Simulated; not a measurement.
# Monolayer YCl: surface electronic structure, part 2 of 3

How far below the vacuum do the levels of monolayer YCl lie, and where along the normal do they sit?

DFT, PBEsol, plane-wave PAW, default files, scalar-relativistic (the session's first sound run).

So far, work function, upper face (eV): step 2 (relaxation) 4.63.

**3. Bands by layer (continued)**

A(k,E), middle over k along the path and E. Zero: Fermi level.

Values in eV⁻¹, 12 rows by 16 columns, each cell a mean:
```
1.12 1.28 1.34 1.42 1.60 1.77 1.83 1.79 1.69 1.30 0.78 0.62 0.59 0.59 0.69 1.04
0.20 0.29 0.43 0.64 0.95 1.40 1.53 1.49 1.19 0.81 0.58 0.43 0.35 0.45 0.46 0.21
0.34 0.34 0.42 0.64 0.64 0.34 0.24 0.27 0.52 0.69 0.58 0.47 0.46 0.37 0.32 0.34
1.78 1.58 1.11 0.75 0.60 0.55 0.54 0.55 0.57 0.65 0.89 1.27 1.60 1.66 1.74 1.79
0.25 0.41 0.70 0.68 0.45 0.23 0.17 0.19 0.32 0.58 0.73 0.63 0.40 0.35 0.28 0.24
0.06 0.06 0.09 0.16 0.37 0.55 0.59 0.58 0.47 0.26 0.12 0.08 0.06 0.06 0.06 0.06
0.03 0.03 0.04 0.04 0.05 0.06 0.08 0.07 0.06 0.05 0.04 0.03 0.03 0.03 0.03 0.03
0.03 0.03 0.03 0.04 0.05 0.08 0.10 0.09 0.06 0.05 0.04 0.04 0.04 0.03 0.03 0.03
0.15 0.17 0.19 0.20 0.20 0.16 0.12 0.14 0.18 0.19 0.18 0.18 0.18 0.18 0.17 0.15
0.11 0.10 0.10 0.12 0.16 0.22 0.24 0.23 0.19 0.15 0.12 0.10 0.09 0.09 0.09 0.11
0.02 0.02 0.02 0.02 0.02 0.03 0.03 0.03 0.02 0.02 0.02 0.02 0.02 0.02 0.02 0.02
0.01 0.01 0.01 0.01 0.01 0.01 0.01 0.01 0.01 0.01 0.01 0.01 0.01 0.01 0.01 0.01
```
Columns: k along the path (Å⁻¹) from 0 to 2.64; rows upwards: E (eV) from -7.7 to 2.87.

Peaks of A(k,E) at the labelled points: for each region the eleven nearest the zero at most, each over 6 % of that point's highest, and the highest may be left out; weight and spread sum the levels within three half widths or 0.3 eV, so near peaks share levels. Peaks of the spectral function, the first 40 of 49 rows:

| point | weight on | E (eV) | A (1/eV) | weight near the peak | rms spread of levels (eV) |
| --- | --- | --- | --- | --- | --- |
| K | total | -5.14 | 4.97 | 6 | 0.276 |
| K | total | -4.74 | 4.132 | 4 | 0.198 |
| K | total | -0.02 | 3.617 | 3 | 0.171 |
| K | total | 2.48 | 3.559 | 3 | 0.239 |
| K | top | -5.14 | 2.399 | 2.871 | 0.274 |
| K | top | -4.74 | 1.943 | 1.91 | 0.198 |
| K | top | -0.02 | 0.458 | 0.358 | 0.166 |
| K | top | 2.48 | 0.934 | 0.735 | 0.224 |
| K | middle | -4.74 | 0.241 | 0.178 | 0.176 |
| K | middle | -0.02 | 2.686 | 2.274 | 0.173 |
| K | middle | 2.48 | 1.676 | 1.516 | 0.247 |
| Γ | total | -5.36 | 2.591 | 2 | 0.114 |
| Γ | total | -4.18 | 6.448 | 4 | 0.014 |
| Γ | total | -1.86 | 1.695 | 1 | 0 |
| Γ | total | -0.1 | 1.724 | 1 | 0 |
| Γ | total | 1.78 | 4.492 | 5 | 0.272 |
| Γ | total | 2.34 | 4.327 | 5 | 0.372 |
| Γ | top | -5.34 | 1.124 | 0.854 | 0.114 |
| Γ | top | -4.18 | 3.102 | 1.932 | 0.014 |
| Γ | top | -1.88 | 0.273 | 0.148 | 0 |
| Γ | top | -0.1 | 0.36 | 0.205 | 0 |
| Γ | top | 1.8 | 0.933 | 1.017 | 0.264 |
| Γ | top | 2.34 | 0.916 | 1.176 | 0.388 |
| Γ | middle | -5.5 | 0.388 | 0.288 | 0.108 |
| Γ | middle | -4.18 | 0.24 | 0.134 | 0.014 |
| Γ | middle | -1.86 | 1.147 | 0.703 | 0 |
| Γ | middle | -0.1 | 0.996 | 0.585 | 0 |
| Γ | middle | 1.76 | 2.609 | 2.935 | 0.277 |
| Γ | middle | 2.32 | 2.472 | 3.855 | 0.45 |
| Γ | middle | 2.9 | 1.906 | 2.241 | 0.291 |
| M | total | -5.72 | 3.406 | 2 | 0.002 |
| M | total | -4.78 | 4.226 | 4 | 0.167 |
| M | total | -4.5 | 4.162 | 4 | 0.167 |
| M | total | -0.52 | 2.276 | 3 | 0.214 |
| M | total | -0.14 | 3.167 | 3 | 0.214 |
| M | total | 1.14 | 1.765 | 1 | 0 |
| M | total | 2.48 | 1.732 | 1 | 0 |
| M | top | -5.72 | 1.632 | 0.962 | 0.002 |
| M | top | -4.78 | 1.972 | 1.895 | 0.167 |
| M | top | -4.5 | 1.991 | 1.895 | 0.167 |

The DOS has structure finer than the step of the table below, so its rows give means over 1 eV, whole bins alone (the curve runs from -24.8 to 2.62 eV). Peaks (eV: height): total -22.7: 29.4, -16.3: 13.7, -4.8: 13.9, -0.1: 9.77; Cl 3p -5.5: 6.14, -4.8: 12.1; Y 4d -4.8: 1.20, 0.0: 8.02, 2.3: 5.75; Y 5s -16.4: 0.483, -5.5: 0.425, -1.2: 0.629, -0.1: 0.610; Y 5p* -16.3: 0.272, -4.8: 0.171, 0.0: 0.563, 2.4: 0.297.

* holds the states left over by the projection beside any projected weight of its own. DOS against E, zero at the Fermi level; means over each step; values in states/eV/cell:

| E (eV) | total | Cl 3p | Y 4d | Y 5s | Y 5p* | Cl 3s | Y 4p |
| --- | --- | --- | --- | --- | --- | --- | --- |
| -24 | 0 | 0 | 0 | 0 | 0 | 0 | 0 |
| -23 | 11.1 | 0.0580 | 0.0668 | 0.0415 | 0 | 0.0550 | 10.9 |
| -22 | 0.863 | 0.00335 | 0.00257 | 0.00116 | 0 | 0.00113 | 0.855 |
| -21 | 0 | 0 | 0 | 0 | 0 | 0 | 0 |
| -20 | 0 | 0 | 0 | 0 | 0 | 0 | 0 |
| -19 | 0 | 0 | 0 | 0 | 0 | 0 | 0 |
| -18 | 0 | 0 | 0 | 0 | 0 | 0 | 0 |
| -17 | 0.166 | 1.7e-4 | 0.00376 | 0.0142 | 0.00352 | 0.144 | 0 |
| -16 | 3.83 | 0.00405 | 0.208 | 0.136 | 0.0763 | 3.41 | 0 |
| -15 | 0 | 0 | 0 | 0 | 0 | 0 | 0 |
| -14 | 0 | 0 | 0 | 0 | 0 | 0 | 0 |
| -13 | 0 | 0 | 0 | 0 | 0 | 0 | 0 |
| -12 | 0 | 0 | 0 | 0 | 0 | 0 | 0 |
| -11 | 0 | 0 | 0 | 0 | 0 | 0 | 0 |
| -10 | 0 | 0 | 0 | 0 | 0 | 0 | 0 |
| -9 | 0 | 0 | 0 | 0 | 0 | 0 | 0 |
| -8 | 0 | 0 | 0 | 0 | 0 | 0 | 0 |
| -7 | 0 | 0 | 0 | 0 | 0 | 0 | 0 |
| -6 | 1.51 | 1.25 | 0.154 | 0.0804 | 0.0191 | 0.00198 | 0 |
| -5 | 8.22 | 7.03 | 0.733 | 0.299 | 0.0932 | 0.0637 | 0 |
| -4 | 2.27 | 2.03 | 0.215 | 0.00911 | 0.0178 | 9.2e-4 | 0 |
| -3 | 0 | 0 | 0 | 0 | 0 | 0 | 0 |
| -2 | 0.291 | 0.0677 | 0.0269 | 0.166 | 0.0207 | 0.00914 | 0 |
| -1 | 1.43 | 0.176 | 0.675 | 0.482 | 0.0884 | 0.00602 | 0 |
| 0 | 3.74 | 0.201 | 3.11 | 0.204 | 0.214 | 0.0171 | 0 |
| 1 | 0.978 | 0.0259 | 0.903 | 0.0117 | 0.0329 | 0.00476 | 0 |
| 2 | 3.97 | 0.237 | 3.53 | 0.0312 | 0.157 | 0.0158 | 0 |

Simulated valence spectra by photon energy, shown to 13 eV, since a deeper line would dwarf them at some energies; the 100 % can be that line's tail at the edge; this run's widths, added to any smearing of the DOS itself: Gaussian 0.15 eV, Lorentzian 0.1 eV plus 0.03 an eV of depth. The intensity by binding energy, zero at the Fermi level; values in % of the maximum within 13 eV:

| binding energy (eV) | 21.2 eV | 40.8 eV | 1486.7 eV | 8047.8 eV | 9251.7 eV |
| --- | --- | --- | --- | --- | --- |
| -1.0 | 0.447 | 0.870 | 0.752 | 1.55 | 1.63 |
| -0.5 | 1.14 | 2.34 | 1.59 | 2.61 | 2.73 |
| 0.0 | 33.4 | 73.0 | 39.5 | 42.7 | 43.8 |
| 0.5 | 15.2 | 32.5 | 18.9 | 28.0 | 29.8 |
| 1.0 | 7.77 | 14.9 | 12.3 | 41.4 | 46.7 |
| 1.5 | 4.61 | 6.74 | 9.29 | 42.2 | 48.1 |
| 2.0 | 1.35 | 1.55 | 2.62 | 10.1 | 11.4 |
| 2.5 | 1.12 | 0.958 | 1.56 | 3.18 | 3.37 |
| 3.0 | 1.70 | 1.12 | 2.07 | 3.19 | 3.29 |
| 3.5 | 3.47 | 1.87 | 3.78 | 4.53 | 4.57 |
| 4.0 | 16.8 | 7.64 | 16.5 | 14.1 | 13.6 |
| 4.5 | 77.6 | 33.9 | 75.2 | 62.9 | 60.8 |
| 5.0 | 79.5 | 35.7 | 80.4 | 86.7 | 87.6 |
| 5.5 | 53.6 | 25.5 | 54.0 | 59.9 | 61.1 |
| 6.0 | 10.1 | 5.02 | 10.5 | 12.3 | 12.6 |
| 6.5 | 2.73 | 1.63 | 3.27 | 4.87 | 5.01 |
| 7.0 | 1.38 | 1.03 | 1.97 | 3.63 | 3.75 |
| 7.5 | 0.849 | 0.818 | 1.49 | 3.27 | 3.40 |
| 8.0 | 0.580 | 0.726 | 1.28 | 3.21 | 3.35 |
| 8.5 | 0.423 | 0.691 | 1.19 | 3.30 | 3.45 |
| 9.0 | 0.323 | 0.687 | 1.16 | 3.49 | 3.66 |
| 9.5 | 0.255 | 0.704 | 1.18 | 3.77 | 3.96 |
| 10.0 | 0.207 | 0.738 | 1.24 | 4.14 | 4.36 |
| 10.5 | 0.171 | 0.789 | 1.33 | 4.61 | 4.86 |
| 11.0 | 0.144 | 0.857 | 1.46 | 5.21 | 5.51 |
| 11.5 | - | 0.946 | 1.63 | 5.99 | 6.35 |
| 12.0 | - | 1.06 | 1.87 | 7.02 | 7.46 |
| 12.5 | - | 1.22 | 2.19 | 8.44 | 8.98 |

Maxima picked by a test of local sharpness, so broad peaks and shoulders can be missing; peaks within 0.45 eV of a curve's cut are left out. Valence peaks, by row:

| photon energy (eV) | binding energy (eV) | height (% of the maximum within 13 eV) | main shell | its share (%) |
| --- | --- | --- | --- | --- |
| 21.2 | 4.8 | 100 | Cl 3p | 92.03 |
| 21.2 | 0.55 | 15.43 | Y 4d | 87.06 |
| 21.2 | 0.1 | 45.83 | Y 4d | 90.87 |
| 40.8 | 22.7 | 448.6 | Y 4p | 99.54 |
| 40.8 | 16.25 | 61.62 | Cl 3s | 88.76 |
| 40.8 | 4.8 | 44.19 | Cl 3p | 53.17 |
| 40.8 | 0.5 | 32.93 | Y 4d | 96.13 |
| 40.8 | 0.1 | 100 | Y 4d | 97.51 |
| 1487 | 22.7 | 574.7 | Y 4p | 99.41 |
| 1487 | 16.25 | 164.5 | Cl 3s | 96.43 |
| 1487 | 4.8 | 100 | Cl 3p | 84.9 |
| 1487 | 0.55 | 19.42 | Y 4d | 76.53 |
| 1487 | 0.1 | 54.46 | Y 4d | 84.64 |
| 8048 | 22.7 | 1891 | Y 4p | 99.33 |
| 8048 | 16.25 | 746.7 | Cl 3s | 97.42 |
| 8048 | 4.85 | 100 | Cl 3p | 56.38 |
| 8048 | 1.25 | 44.61 | Y 5s | 84.45 |
| 8048 | 0.1 | 60.58 | Y 5s | 42.51 |
| 9252 | 22.7 | 1940 | Y 4p | 99.29 |
| 9252 | 16.25 | 812.8 | Cl 3s | 97.42 |
| 9252 | 4.85 | 100 | Cl 3p | 52.14 |
| 9252 | 1.25 | 50.71 | Y 5s | 86.6 |
| 9252 | 0.1 | 62.4 | Y 5s | 48.11 |

From the Fermi level. Planar mean, electrostatic potential against z:

z (Å), planar mean, electrostatic potential (eV) and a bar from the least value:
```
      0.0        4.6 ##############################
      0.5        4.6 ##############################
      1.0        4.6 ##############################
      1.5        4.6 ##############################
      2.0        4.6 ##############################
      2.5        4.6 ##############################
      3.0        4.6 ##############################
      3.5        4.6 ##############################
      4.0        4.6 ##############################
      4.5        4.6 ##############################
      5.0        4.6 ##############################
      5.5        4.6 ##############################
      6.0        4.4 ##############################
      6.5        3.3 ############################
      7.0       -2.0 ##################
      7.5       -6.4 ##########
      8.0       -4.8 #############
      8.5       -6.0 ###########
      9.0      -11.7 #
      9.5      -10.3 ###
     10.0       -2.7 #################
     10.5        1.1 ########################
     11.0       -0.8 ####################
     11.5       -8.3 #######
     12.0      -12.1 
     12.5       -8.1 #######
     13.0       -4.1 ##############
     13.5       -6.4 ##########
     14.0       -3.9 ###############
     14.5        2.3 ##########################
     15.0        4.2 #############################
     15.5        4.5 ##############################
     16.0        4.6 ##############################
     16.5        4.6 ##############################
     17.0        4.6 ##############################
     17.5        4.6 ##############################
     18.0        4.6 ##############################
     18.5        4.6 ##############################
     19.0        4.6 ##############################
     19.5        4.6 ##############################
     20.0        4.6 ##############################
     20.5        4.6 ##############################
     21.0        4.6 ##############################
```

The intensity has structure finer than the step of the table below, so its rows give means over 1 eV, whole bins alone (the curve runs from -24.8 to 1.43 eV). Peaks (eV: height): Cl K-beta -4.8: 99.8; Cl K-beta, E along x -4.7: 90.0; Cl K-beta, E along y -4.7: 90.0; Cl K-beta, E along z -4.9: 126; Cl L2,3 -16.3: 99.9.

Shapes are the site's partial DOS without matrix elements, which overweights lines from ligand s bands. The intensity by emission energy less the core level's binding energy, zero at the Fermi level; means over each step; values in % of the unpolarised maximum:

| emission energy less the core level's binding energy (eV) | Cl K-beta | Cl K-beta, E along x | Cl K-beta, E along y | Cl K-beta, E along z | Cl L2,3 | Y L-beta2 |
| --- | --- | --- | --- | --- | --- | --- |
| -24 | 0.233 | 0.217 | 0.217 | 0.266 | 0.418 | 1.48 |
| -23 | 0.540 | 0.511 | 0.511 | 0.597 | 1.28 | 2.51 |
| -22 | 0.386 | 0.389 | 0.389 | 0.378 | 0.789 | 2.09 |
| -21 | 0.189 | 0.189 | 0.189 | 0.188 | 0.610 | 1.33 |
| -20 | 0.155 | 0.154 | 0.154 | 0.156 | 0.892 | 1.20 |
| -19 | 0.157 | 0.156 | 0.156 | 0.159 | 1.66 | 1.52 |
| -18 | 0.175 | 0.173 | 0.173 | 0.179 | 4.45 | 2.63 |
| -17 | 0.215 | 0.206 | 0.206 | 0.231 | 32.5 | 5.74 |
| -16 | 0.260 | 0.246 | 0.246 | 0.288 | 69.2 | 7.51 |
| -15 | 0.280 | 0.277 | 0.277 | 0.286 | 9.35 | 4.06 |
| -14 | 0.334 | 0.334 | 0.334 | 0.334 | 2.44 | 2.21 |
| -13 | 0.419 | 0.420 | 0.420 | 0.415 | 1.13 | 1.69 |
| -12 | 0.544 | 0.547 | 0.547 | 0.537 | 0.656 | 1.64 |
| -11 | 0.739 | 0.745 | 0.745 | 0.727 | 0.429 | 1.84 |
| -10 | 1.06 | 1.08 | 1.08 | 1.04 | 0.304 | 2.29 |
| -9 | 1.67 | 1.70 | 1.70 | 1.62 | 0.229 | 3.17 |
| -8 | 3.05 | 3.13 | 3.13 | 2.88 | 0.183 | 5.01 |
| -7 | 7.56 | 8.02 | 8.02 | 6.63 | 0.163 | 9.85 |
| -6 | 35.0 | 38.2 | 38.2 | 28.6 | 0.347 | 24.3 |
| -5 | 89.6 | 82.0 | 82.0 | 105 | 1.81 | 41.0 |
| -4 | 48.1 | 52.4 | 52.4 | 39.7 | 0.395 | 30.7 |
| -3 | 9.57 | 10.2 | 10.2 | 8.30 | 0.104 | 19.5 |
| -2 | 4.86 | 4.50 | 4.50 | 5.58 | 0.347 | 29.8 |
| -1 | 4.60 | 4.28 | 4.28 | 5.17 | 0.315 | 69.7 |
| 0 | 3.28 | 2.71 | 2.71 | 4.19 | 0.330 | 88.3 |

Sums over each group's atoms; left-over states aren't shared out by site. Site centres, by row:

| group | element | shell | occupied states | centre of occupied part (eV) | centre up to the window's top (eV) |
| --- | --- | --- | --- | --- | --- |
| layer 1 | Cl | 3s | 1.849 | -16.07 | -15.88 |
| layer 1 | Cl | 3p | 5.378 | -4.865 | -4.628 |
| layer 2 | Y | 5s | 0.6869 | -4.545 | -4.021 |
| layer 2 | Y | 4p | 5.884 | -22.73 | -22.73 |
| layer 2 | Y | 4d | 1.89 | -2.986 | -0.06587 |
| layer 3 | Y | 5s | 0.6869 | -4.545 | -4.021 |
| layer 3 | Y | 4p | 5.884 | -22.73 | -22.73 |
| layer 3 | Y | 4d | 1.89 | -2.986 | -0.06587 |
| other layers | Cl | 3s | 1.849 | -16.07 | -15.88 |
| other layers | Cl | 3p | 5.378 | -4.865 | -4.628 |

Recipe: projected DOS times atomic cross section and asymmetry factor (linear light, 10° from the polarisation), occupied states only, Fermi edge at 77 K, a Lorentzian width of 0.1 eV growing by 0.03 eV per eV of binding energy, and a resolution of 0.15 eV. Each atom is damped by exp[−depth/(λ cos θ)], θ = 45° from the normal, λ from the universal curve. Curves are cut 10 eV under the photon energy, above any shell that the free atom's threshold puts out of reach, or at the lower edge of the window: 11.2 eV at 21.2 eV, 24.8 eV at 40.8 eV, 24.8 eV at 1486.7 eV, 24.8 eV at 8047.8 eV and 24.8 eV at 9251.7 eV. A star in tables and legends marks shells that hold the states left over by the projection (0.8 % of the filled ones), a stand-in for orbitals that the files don't project on. Matrix elements of the solid and inelastic losses aren't modelled, nor non-dipole terms, which matter above 3 keV.

Share of each shell in the spectrum's area (%), by photon energy:

| shell | 21.2 eV | 40.8 eV | 1486.7 eV | 8047.8 eV | 9251.7 eV |
| --- | --- | --- | --- | --- | --- |
| Cl 3s | 0.0 | 7.5 | 15.4 | 22.2 | 23.3 |
| Cl 3p | 77.8 | 3.9 | 10.0 | 2.1 | 1.9 |
| Y 5s | 0.1 | 0.4 | 0.9 | 2.7 | 3.0 |
| Y 4p | 0.0 | 77.2 | 69.9 | 72.2 | 71.2 |
| Y 4d | 22.0 | 10.9 | 3.7 | 0.6 | 0.5 |

Cross sections used, in Mb an electron:

| shell | 21.2 eV | 40.8 eV | 1486.7 eV | 8047.8 eV | 9251.7 eV |
| --- | --- | --- | --- | --- | --- |
| Cl 3s | - | 0.19 | 0.0012 | 2.0e-5 | 1.4e-5 |
| Cl 3p | 2.7 | 0.12 | 3.8e-4 | 1.4e-6 | 8.2e-7 |
| Y 5s | 0.034 | 0.035 | 2.0e-4 | 6.6e-6 | 4.8e-6 |
| Y 4p | - | 0.84 | 0.0021 | 2.9e-5 | 1.9e-5 |
| Y 4d | 4.2 | 0.46 | 4.0e-4 | 1.0e-6 | 5.8e-7 |

Regions along c: top from 12.1 to 17.6 Å, middle from 9.0 to 12.1 Å. The top region's edge passes close to a layer, so the weights are only a guide.

States with weight above 0.08 nearest the zero at K of the zone, within the window kept, -5.7 to 2.9 eV (levels that the program groups as degenerate share a row):

| E (eV) | weight, total | weight, top | weight, middle |
| --- | --- | --- | --- |
| -5.39 | 2.00 | 0.96 | 0.08 |
| -5.12 | 2.00 | 0.97 | 0.05 |
| -4.73 | 1.00 | 0.47 | 0.07 |
| -4.71 | 1.00 | 0.47 | 0.06 |
| -0.37 | 1.00 | 0.10 | 0.79 |
| 0.00 | 2.00 | 0.25 | 1.49 |
| 2.48 | 2.00 | 0.54 | 0.92 |

States with weight above 0.08 nearest the zero at Γ of the zone, within the window kept, -5.7 to 2.9 eV (levels that the program groups as degenerate share a row):

| E (eV) | weight, total | weight, top | weight, middle |
| --- | --- | --- | --- |
| -5.52 | 1.00 | 0.40 | 0.19 |
| -5.29 | 1.00 | 0.45 | 0.10 |
| -4.19 | 2.00 | 0.96 | 0.07 |
| -4.17 | 2.00 | 0.97 | 0.06 |
| -1.87 | 1.00 | 0.15 | 0.70 |
| -0.09 | 1.00 | 0.20 | 0.58 |
| 1.73 | 2.00 | 0.38 | 1.23 |
| 1.95 | 1.00 | 0.25 | 0.49 |
| 2.34 | 2.00 | 0.39 | 1.21 |
| 2.91 | 2.00 | 0.54 | 0.92 |

States with weight above 0.08 nearest the zero at M of the zone, within the window kept, -5.7 to 2.9 eV (levels that the program groups as degenerate share a row):

| E (eV) | weight, total | weight, top | weight, middle |
| --- | --- | --- | --- |
| -5.73 | 1.00 | 0.48 | 0.04 |
| -4.80 | 1.00 | 0.46 | 0.08 |
| -4.80 | 1.00 | 0.46 | 0.07 |
| -4.48 | 1.00 | 0.48 | 0.03 |
| -4.45 | 1.00 | 0.49 | 0.03 |
| -0.55 | 1.00 | 0.14 | 0.71 |
| -0.19 | 1.00 | 0.13 | 0.74 |
| -0.04 | 1.00 | 0.16 | 0.68 |
| 1.14 | 1.00 | 0.27 | 0.46 |
| 2.49 | 1.00 | 0.18 | 0.63 |

The largest force component on a free atom is 0.065 eV/Å. The relaxation held a dispersion term that this run leaves out, so the two needn't agree; the term doesn't enter the levels. At the Fermi level the DOS is 9.91 states/eV a cell, and on the broadened curves Y 4d holds 84 % of the total there.

The run (SCF, states at listed k-points, fields at the nuclei and DOS, PBEsol, YCl, 4 atoms, k-mesh 12×12×1, cutoff 420 eV) took 10 s on 2 threads of Arm Neoverse V2, shared host.

[end of part 2 of 3]

[Logs are printed without paths, hosts, clocks, repeated set-up lines and the standing remarks that a program may print on its own settings, such as how far it seeks lower states.]

[Hosts, paths, dates, database ids (printed as entryN), source tags and the programs' standing remarks are cut or masked in the printed files.]

[Maps of the electrostatic potential energy from the program leave out the sawtooth potential of an applied field or a dipole correction, so their vacuum need not be flat; work functions include it.]
